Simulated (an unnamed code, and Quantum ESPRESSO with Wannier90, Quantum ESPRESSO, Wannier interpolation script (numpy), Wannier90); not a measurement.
**Pt: Hall conductivities by two programs**

The same cell of Pt goes through two programs. Which numbers are robust?

Main program and level: unnamed code, and Quantum ESPRESSO with Wannier90; PBE, plane waves, spinors with spin–orbit coupling; Wannier interpolation.

**1. Set-up**

The structure is cubic, space group Fm-3m (No. 225). The conventional cell has a = 3.922 Å, b = 3.922 Å, c = 3.922 Å, α = 90.00°, β = 90.00°, γ = 90.00°. Nearest to Pt lie 12 Pt at 2.77 Å.

The cell is taken from the Crystallography Open Database. 

**2. Self-consistent run, the unnamed code**

Without spin–orbit coupling the spin Hall conductivity of a non-magnetic crystal vanishes, so the run uses two-component states. It also sets the energy scale for the windows of the Wannier step. A path through the zone is solved too, as a test for the model.

input.yaml reads:

```yaml
crystal:
  lattice:
    - [0.0, 1.9609, 1.9609]
    - [1.9609, 0.0, 1.9609]
    - [1.9609, 1.9609, 0.0]
  atoms:
    - { symbol: Pt, position: [0.0, 0.0, 0.0] }
kpoints:
  mp_grid: { grid: [9, 9, 9] }
  band_path:
    path:
      - [0.0, 0.0, 0.0]
      - [0.5, 0.0, 0.5]
      - [0.625, 0.25, 0.625]
      - [0.375, 0.375, 0.75]
      - [0.0, 0.0, 0.0]
      - [0.5, 0.5, 0.5]
    npoints: 15
scf:
  occupations: { method: fermi_dirac, width: 0.05 }
  n_extra_bands: 10
  max_iter: 120
hamiltonian:
  xc: pbe
  pseudopotentials: { kind: nc_fr }
magnetization:
  noncollinear: true
  spin_orbit: true
basis:
  ecutwfc: 910.0
output:
  write_bands: true
  eigenvalues: true
checkpoint:
  write: ck
```

On the command line:

```
> dft run input.yaml --threads 2 --pin off --max-ram 6144MiB --backend cpu --events-out ev --progress --plain --runs-dir out
```

Numbers of over 12 decimals in the logs are rounded to 6 here.

The log of the run:

```text
Warning: basis.ecutwfc = 910 eV is below the records' recommended 1142.878222 eV, and the density's cutoff is lower with it unless basis.ecutrho_ratio is high enough to keep the records' density cutoff: compare with a run at a higher cutoff
scf.n_extra_bands = 10 over 18 filled bands (N_el = 18.0): the run solves 28 bands
Engine: dft, aarch64-unknown-linux-gnu
Pseudopotentials: kind: nc_fr
[...]
k-point 0: bands = [... 14 lower, 20.3332, 20.3332, 22.1611, 22.1611, 22.1611, 22.1611, 38.1996, 38.1996, ... 6 higher]
  k-point 1: bands = [... 14 lower, 20.4381, 20.4381, 21.9918, 21.9918, 22.1592, 22.1592, 38.9231, 38.9231, ... 6 higher]
  k-point 2: bands = [... 14 lower, 20.7223, 20.7223, 21.8819, 21.8819, 22.4276, 22.4276, 37.6945, 37.6945, ... 6 higher]
  k-point 34: bands = [... 14 lower, 21.8507, 21.8507, 23.9254, 23.9254, 29.2533, 29.2533, 31.9306, 31.9306, ... 6 higher]
[key lines of the parts left out:]
SCF converged after 6 iterations
Magnetization: |M| = 0.0000 μB,  M = (+0.0000, +0.0000, +0.0000) μB
Free energy (F): -3559.631381 eV
Fermi energy:    23.647409 eV
```

Run time: 8 s. Hardware: 2 threads of Arm Neoverse V1, shared host; peak memory 0.34 GiB.

This step gave:

```yaml
fermi_energy: 23.65 eV
```

The run, held to time reversal, converged; its Fermi energy lies at 23.65 eV on this program's zero.

The cutoff lies under the one recommended for these potentials, to save time; total energies need not be converged at it.

**3. Wannier functions**

Hall sums need up to millions of k-points, far too many to solve directly. Wannier functions carry the Hamiltonian from a coarse mesh to any point. States in the frozen window are kept exactly on the mesh, and the wide outer window gives the s and p orbitals states to project on.

Trial orbitals: Pt 6s, Pt 6p and Pt 5d (18 spinor functions). The windows are counted from the Fermi energy of the run before: outer to 40.8 eV above it, frozen to 3.0 eV.

input.yaml, the sections that differ from step 2:

```yaml
kpoints:
  mp_grid: { grid: [9, 9, 9] }
checkpoint:
  read: ck
  post_process_only: true
output:
  wannier:
    kmesh: [6, 6, 6]
    projections:
      - { species: Pt, l: s, shell: 6 }
      - { species: Pt, l: p, shell: 6 }
      - { species: Pt, l: d, shell: 5 }
    seedname: w
    disentanglement: { window: [13.22, 64.41], frozen_window: [13.22, 26.65] }
# crystal, scf, hamiltonian, magnetization, basis: as in step 2
```

The log of the run:

```text
[...]
Pt: the file doesn't list 6p, so it is added from the neutral free atom
[...]
Crystal: 1 atoms, lattice volume = 15.080 Å³
Basis set: ecut = 910 eV, 941 PW (Γ)
Bands: 28, of which v1, the nominal top of the filled ones, is band 18 counted from 1 (17 counted from 0)
Symmetry: 48 space group operations + 48 with time reversal
[...]
k-points: 35 of 729
[...]
--- Band table (eV; the first three rows and the last of 35) ---
  k-point 0: bands = [... 14 lower, 20.3332, 20.3332, 22.1611, 22.1611, 22.1611, 22.1611, 38.1996, 38.1996, ... 6 higher]
  k-point 1: bands = [... 14 lower, 20.4381, 20.4381, 21.9918, 21.9918, 22.1592, 22.1592, 38.9231, 38.9231, ... 6 higher]
  k-point 2: bands = [... 14 lower, 20.7223, 20.7223, 21.8819, 21.8819, 22.4276, 22.4276, 37.6945, 37.6945, ... 6 higher]
  k-point 34: bands = [... 14 lower, 21.8507, 21.8507, 23.9254, 23.9254, 29.2533, 29.2533, 31.9306, 31.9306, ... 6 higher]
[key lines of the parts left out:]
Magnetization: |M| = 0.0000 μB,  M = (+0.0000, +0.0000, +0.0000) μB
Free energy (F): -3559.631381 eV
Fermi energy:    23.647409 eV
```

Run time: 22 s. Hardware: 2 threads; peak memory 0.75 GiB.

The run warns that some states missed the solver's threshold; the test on the path below shows whether that reached the model.

The run wrote the overlaps, projections and energies for the next step.

**4. Interpolation on dense meshes**

The spin Berry curvature peaks sharply where spin–orbit coupling splits states near the Fermi energy, so the sum is repeated on finer meshes, and a temperature smooths the occupation step.

A script picks the subspace from the projections, lowers the spread by a short descent, and takes spin and orbital operators from the orthonormalised projections. Pairs of states closer than 0.02 eV are damped in the spin and orbital sums (the key broadening serves the optics alone). Meshes are rounded to multiples of the Wannier mesh, and the results are averaged over the point group, which imposes its zeros and equalities. The tops of the windows are set anew from the energies on the Wannier mesh. 

berry.in reads:

```
seed = w
model = projections
fermi_energy = 23.64741
temperature = 100
threads = 2
electrons = 10
meshes = 42 42 42  90 90 90  138 138 138
reduce_mesh = true
outer_window = 13.22 62.76
frozen_window = 13.22 26.65
subspace_iterations = 15
spread_steps = 150
start = atomic
broadening = 0.1
bands_file = bands.tsv
path = 0 0 0  0.5 0 0.5  0.625 0.25 0.625  0.375 0.375 0.75  0 0 0  0.5 0.5 0.5
check_window = 1.5
```

On the command line:

```
> python berry.py berry.in
```

The log of the run:

```text
Wannier interpolation of Berry-phase quantities

 bands 44, functions 18, k-points 216 (6 6 6), neighbours 8
 states in the outer window: 30 to 34; frozen: 10 to 12
 subspace: Omega_I = 14.7763 A^2 after 15 iterations; least singular value of the projections 5.47e-02; spread descent 16 steps; share on the trial orbitals 0.9894
 total spread 23.8602 A^2
   n      centre (A)                     spread (A^2)
   1    0.0000    0.0000    0.0000     1.6061
   2    0.0000    0.0000    0.0000     1.6061
   3    0.0000    0.0000    0.0000     2.1071
   4    0.0000    0.0000    0.0000     2.1071
   5    0.0000    0.0000    0.0000     2.1072
   6    0.0000    0.0000    0.0000     2.1072
[...]
sums are averaged over 96 operations of the point group (48 with time reversal)
 Fermi level of the model for 10 electrons at 100 K: 23.6691 eV (+22 meV from the typed one)

 bands on the path within 1.5 eV of the Fermi level: miss against the run's own, r.m.s. 12.8 meV, largest 86 meV (480 levels)
 model ready after 8 s

 anomalous Hall conductivity at the Fermi level (S/cm)
   mesh            T = 0: yz          zx          xy    |  T: yz          zx          xy       seconds   points summed
   42   42   42          0.0         0.0         0.0  |         0.0         0.0         0.0      20.1     74088
   90   90   90          0.0         0.0         0.0  |         0.0         0.0         0.0       7.3     25920
  138  138  138          0.0         0.0         0.0  |         0.0         0.0         0.0      21.6     78624
 mesh 42 42 42: spin Hall z:xy x:yz y:zx    2215.7    2215.7    2215.7; orbital     589.2     589.2     589.2; Nernst   0.000   0.000   0.000
 mesh 90 90 90: spin Hall z:xy x:yz y:zx    2213.6    2213.6    2213.6; orbital     587.4     587.4     587.4; Nernst   0.000   0.000   0.000
 mesh 138 138 138: spin Hall z:xy x:yz y:zx    2216.5    2216.5    2216.5; orbital     594.1     594.1     594.1; Nernst   0.000   0.000   0.000
 largest part removed by the averaging on the shifted mesh 42 42 42 (noise of model and mesh): ahc 0, shc 2, ohc 6

 at the Fermi level, T = 100 K: states below 9.999, density of states 1.772 /eV a cell
[...]
plasma energies xx yy zz (eV):    7.589    7.589    7.589
[...]
spin Hall conductivity ((hbar/e) S/cm); rows current, columns field
   x         0.0        0.0        0.0
             0.0        0.0     2216.5
             0.0    -2216.5        0.0
   y         0.0        0.0    -2216.5
             0.0        0.0        0.0
          2216.5        0.0        0.0
   z         0.0     2216.5        0.0
         -2216.5        0.0        0.0
             0.0        0.0        0.0
 orbital (atom-centred) Hall conductivity ((hbar/e) S/cm); rows current, columns field
   x         0.0        0.0        0.0
             0.0        0.0      594.1
             0.0     -594.1        0.0
   y         0.0        0.0     -594.1
             0.0        0.0        0.0
           594.1        0.0        0.0
   z         0.0      594.1        0.0
          -594.1        0.0        0.0
             0.0        0.0        0.0
[...]
done after 57 s
```

Wall time 58 s (2 threads); peak memory 0.31 GiB.

Counting electrons on the dense mesh moves the Fermi energy by +22 meV from the typed one; the mesh and smearing of the self-consistent run and the miss of the model all enter. All sums of the script use the moved value.

The model follows the run's bands within 1.5 eV of the Fermi energy to 13 meV r.m.s. and 86 meV at worst, inside the 50 and 400 meV that were set as limits.

On the meshes from coarse to fine the spin Hall component z:xy at 100 K reads 2216, 2214 and 2216 (hbar/e) S/cm. The last step changes it by under 1 %, so at the Fermi energy the sum has settled for this model.

T = 100 K, mesh [138, 138, 138]. Table of spin Hall conductivity, z:xy = x:yz = y:zx by shift of the Fermi energy, zero at the neutral filling:

| shift of the Fermi energy (eV) | spin Hall conductivity, z:xy = x:yz = y:zx ((hbar/e) S/cm) |
| --- | --- |
| -1.50 | -443 |
| -1.40 | -226 |
| -1.35 | -165 |
| -1.25 | -50.9 |
| -1.20 | 6.7 |
| -1.10 | 127 |
| -1.00 | 256 |
| -0.95 | 311 |
| -0.85 | 401 |
| -0.75 | 524 |
| -0.70 | 590 |
| -0.60 | 730 |
| -0.55 | 802 |
| -0.45 | 945 |
| -0.35 | 1125 |
| -0.30 | 1247 |
| -0.20 | 1616 |
| -0.10 | 1985 |
| -0.05 | 2133 |
| 0.00 | 2216 |
| 0.05 | 2234 |
| 0.10 | 2210 |
| 0.20 | 2110 |
| 0.30 | 1969 |
| 0.35 | 1885 |
| 0.45 | 1706 |
| 0.55 | 1532 |
| 0.60 | 1448 |
| 0.70 | 1287 |
| 0.75 | 1217 |
| 0.85 | 1021 |
| 0.95 | 921 |
| 1.00 | 874 |
| 1.10 | 793 |
| 1.20 | 728 |
| 1.25 | 702 |
| 1.35 | 651 |
| 1.40 | 629 |
| 1.50 | 590 |

**5. Self-consistent run, Quantum ESPRESSO**

The second program starts from the same cell.

scf.in reads:

```
&control
  calculation = 'scf', prefix = 'w', outdir = './tmp', pseudo_dir = './pseudo'
/
&system
  ibrav = 0, nat = 1, ntyp = 1
  ecutwfc = 71
  occupations = 'smearing', smearing = 'mp', degauss = 0.009996
  nbnd = 29
  noncolin = .true., lspinorb = .true.
/
&electrons
  conv_thr = 1e-09, mixing_beta = 0.4, mixing_mode = 'TF', electron_maxstep = 100
/
CELL_PARAMETERS angstrom
 0.00000000 1.96090000 1.96090000
 1.96090000 0.00000000 1.96090000
 1.96090000 1.96090000 0.00000000
ATOMIC_SPECIES
 Pt 1.0 Pt.upf
ATOMIC_POSITIONS crystal
 Pt 0.00000000 0.00000000 0.00000000
K_POINTS automatic
 9 9 9 0 0 0
```

On the command line:

```
> OMP_NUM_THREADS=1 mpirun -n 2 pw.x -nk 2 -in scf.in > scf.out
```

The log of the run:

```text
[excerpt: banner, timings and solver notes left out]
Program PWSCF v.7.5 starts
     bravais-lattice index     =            0
     lattice parameter (alat)  =       5.2405  a.u.
     unit-cell volume          =     101.7637 (a.u.)^3
     number of atoms/cell      =            1
     number of atomic types    =            1
     number of electrons       =        18.00
     number of Kohn-Sham states=           29
[...]
Called by electrons:
     Called by c_bands:
     Called by *egterg:
     Called by h_psi:
     General routines
     Parallel routines
=------------------------------------------------------------------------------=
   JOB DONE.
=------------------------------------------------------------------------------=
=------------------------------------------------------------------------------=
   JOB DONE.
=------------------------------------------------------------------------------=
[key lines of the parts left out:]
!    total energy              =    -261.62912023 Ry
the Fermi energy is    23.6312 ev
convergence has been achieved in   9 iterations
```

Read from the output:

* Fermi energy: 23.63 eV

The run, held to time reversal, converged; its Fermi energy lies at 23.63 eV on this program's zero.

**6. Non-self-consistent run**

This interface needs every point of a uniform mesh, without symmetry, and many empty states for the outer window.

nscf.in reads:

```
&control
  calculation = 'nscf', prefix = 'w', outdir = './tmp', pseudo_dir = './pseudo', verbosity = 'low'
/
&system
  ibrav = 0, nat = 1, ntyp = 1
  ecutwfc = 71
  occupations = 'smearing', smearing = 'mp', degauss = 0.009996
  nbnd = 46
  noncolin = .true., lspinorb = .true.
  nosym = .true., noinv = .true.
/
&electrons
  conv_thr = 1e-09, mixing_beta = 0.4, mixing_mode = 'TF', electron_maxstep = 100, diago_full_acc = .true.
/
CELL_PARAMETERS angstrom
 0.00000000 1.96090000 1.96090000
 1.96090000 0.00000000 1.96090000
 1.96090000 1.96090000 0.00000000
ATOMIC_SPECIES
 Pt 1.0 Pt.upf
ATOMIC_POSITIONS crystal
 Pt 0.00000000 0.00000000 0.00000000
K_POINTS crystal
216
 0.0000000000 0.0000000000 0.0000000000 0.00462963
 0.0000000000 0.0000000000 0.1666666667 0.00462963
 0.0000000000 0.0000000000 0.3333333333 0.00462963
 ... (the rest of the uniform mesh)
```

On the command line:

```
> OMP_NUM_THREADS=1 mpirun -n 2 pw.x -nk 2 -in nscf.in > nscf.out
```

The log of the run:

```text
[excerpt: banner, timings and solver notes left out]
[banner, memory and clock lines left out]
     bravais-lattice index     =            0
     lattice parameter (alat)  =       5.2405  a.u.
     unit-cell volume          =     101.7637 (a.u.)^3
     number of atoms/cell      =            1
     number of atomic types    =            1
     number of electrons       =        18.00
     number of Kohn-Sham states=           46
     kinetic-energy cutoff     =      71.0000  Ry
     charge density cutoff     =     284.0000  Ry
[...]
Dense  grid:     8291 G-vectors     FFT dimensions: (  30,  30,  30)
     The potential is recalculated from file :
     ./tmp/w.save/charge-density
     Starting wfcs are   20 randomized atomic wfcs +   26 random wfcs
     Band Structure Calculation
     End of band structure calculation
     Number of k-points >= 100: set verbosity='high' to print the bands.
     the Fermi energy is    23.6423 ev
     (compare with:    23.6312 eV, computed in scf)
     XML data file, pseudopotentials, collected wavefunctions
```

**7. Overlaps, projections and spin matrices**

Overlaps between neighbouring points give spreads and the position operator; the spin matrices serve the spin current.

pw2wan.in reads:

```
&inputpp
  outdir = './tmp', prefix = 'w', seedname = 'w'
  write_mmn = .true., write_amn = .true., write_spn = .true., spn_formatted = .true.
/
```

On the command line:

```
> OMP_NUM_THREADS=1 mpirun -n 2 pw2wannier90.x -in pw2wan.in > pw2wannier90.out
```

The log of the run:

```text
[excerpt: banner, timings and solver notes left out]
[banner, memory and clock lines left out]
     Reading nscf_save data
     ./tmp/w.save/
     IMPORTANT: XC functional enforced from input :
     Exchange-correlation= PBE
                           (   1   4   3   4   0   0   0)
     Any further DFT definition will be discarded
     Please, verify this is what you really want
     Reading collected, re-writing distributed wavefunctions
      Spin CASE ( non-collinear )
  Wannier mode is: standalone
  -----------------
  *** Reading nnkp
  -----------------
[...]
0.000000    0.000000    0.000000  1  1  1    1.000000
[... cut ...]
  *** Compute  A projections
  Number of local k points =      216
  AMN calculated
  ---------------
  *** Compute  M
  ---------------
  Number of local k points =      216
  MMN calculated
  ------------------
  *** Compute  Spin
  ------------------
  Number of local k points =      216
  SPIN calculated
  *** Orbital terms are not computed
  *** SHC terms are not computed
  ----------------
  *** Write bands
  ----------------
  *** Plot info is not printed
  *** Parity info is not printed
  ------------
  *** Stop pp
  ------------
     Internal routines:
     Internal routines:
```

**8. Wannier90**

The subspace is chosen for smoothness across the zone with the frozen states kept; with no localisation steps the functions are the projections of the trial orbitals on that subspace.

w.win reads:

```
num_wann = 18
num_bands = 38
exclude_bands = 1-8
dis_win_max = 64.78
dis_froz_max = 26.63
dis_num_iter = 100
dis_conv_tol = 1e-7
dis_mix_ratio = 0.8
num_iter = 0
conv_tol = 1e-6
conv_window = 4
num_print_cycles = 50
guiding_centres = true
spinors = true
spn_formatted = true
write_u_matrices = true
begin projections
f=0.000000,0.000000,0.000000:s;p;d
end projections
begin unit_cell_cart
ang
 0.00000000 1.96090000 1.96090000
 1.96090000 0.00000000 1.96090000
 1.96090000 1.96090000 0.00000000
end unit_cell_cart
begin atoms_frac
Pt 0.00000000 0.00000000 0.00000000
end atoms_frac
mp_grid = 6 6 6
begin kpoints
 0.0000000000 0.0000000000 0.0000000000
 0.0000000000 0.0000000000 0.1666666667
 0.0000000000 0.0000000000 0.3333333333
 ... (the rest of the uniform mesh)
end kpoints
```

On the command line:

```
> OMP_NUM_THREADS=1 mpirun -n 2 wannier90.x w > wannier90.out
```

The log of the run:

```text
[excerpt: banners, tables of k-points and intermediate centres left out]
                                    SYSTEM
                                    ------
                              Lattice Vectors (Ang)
                    a_1     0.000000   1.960900   1.960900
                    a_2     1.960900   0.000000   1.960900
                    a_3     1.960900   1.960900   0.000000
                   Unit Cell Volume:      15.07983  (Ang^3)
                        Reciprocal-Space Vectors (Ang^-1)
                    b_1    -1.602118   1.602118   1.602118
[...]
 All done: wannier90 exiting
```

This step gave:

```yaml
gauge_invariant_spread: 14.10 Å²
diagonal_spread: 0.001628 Å²
off_diagonal_spread: 10.16 Å²
total_spread: 24.26 Å²
```

Interpolated by postw90 (geninterp) along a path through the zone, the model misses the run's bands near the Fermi energy by 5.5 meV r.m.s. (24 meV at most).

(Continued in part 2 of 2.)

[Logs and program files are shortened in this print: banners, set-up blocks, solver, clock and traceback lines can be left out without a mark of their own.]

[Logs are printed without paths, hosts, clocks, repeated set-up lines and the standing remarks that a program may print on its own settings, such as how far it seeks lower states.]

[Hosts, paths, dates, database ids (printed as entryN), source tags and the programs' standing remarks are cut or masked in the printed files.]

[Where a cell is said to come from a database of computed structures, the database is the Materials Project.]

[Lattice constants of own cells that a recipe calls measured were typed without a cited source.]
